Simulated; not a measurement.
Computed results, one entry a study.

**Collinear magnetic orders of Fe (Iron) in P6_3/mmc, not its usual structure**

It takes space group P6_3/mmc (No. 194, hexagonal). The conventional cell has a = 2.347 Å, b = 2.347 Å, c = 3.797 Å, α = 90.00°, β = 90.00°, γ = 120.00°. Nearest to Fe lie 12 Fe at 2.33 to 2.35 Å.

```
Fe
1.0
     2.34700    0.00000    0.00000
    -1.17350    2.03256    0.00000
     0.00000    0.00000    3.79700
Fe
2
Direct
  0.33333 0.66667 0.25000
  0.66667 0.33333 0.75000
```

```
method                    : PBEsol; plane-wave spin-polarised DFT, collinear, default PAW files, self-consistent single point (and 1 further level or step)
program                   : unnamed code
settings of one run       : cutoff 420 eV, 18×18×10 k-mesh, Fermi-Dirac occupations, smearing width 0.15 eV, search for lower states off, start orbitals atoms
cost                      : 2 runs, 35 s in all on 2 threads of Arm Neoverse V1, shared host (the runs of this entry)
notes                     : This is not the structure that Fe takes at ambient pressure and room temperature (bcc); it is a model or a phase of other conditions. The database entry behind the starting cell lists a pressure of 61.0 GPa. The program’s warnings: seeded moment not kept. Functional: PBEsol. The cell is a database entry; whether it is the phase that this substance takes at low temperature was not checked, so the results belong to this structure alone. The program’s own search for lower states was off in the run that this rests on.
lowest state found        : non-magnetic
starts that kept a moment : 0 of 2
```

None of the 2 starts keeps a moment, so these runs find no magnetism at this level; orders in larger cells may still exist. The runs' energies spread over under 0.001 meV an atom.

[Logs and program files are shortened in this print: banners, set-up blocks, solver, clock and traceback lines can be left out without a mark of their own.]

[Logs are printed without paths, hosts, clocks, repeated set-up lines and the standing remarks that a program may print on its own settings, such as how far it seeks lower states.]

[Hosts, paths, dates, database ids (printed as entryN), source tags and the programs' standing remarks are cut or masked in the printed files.]

[Where a cell is said to come from a database of computed structures, the database is the Materials Project.]
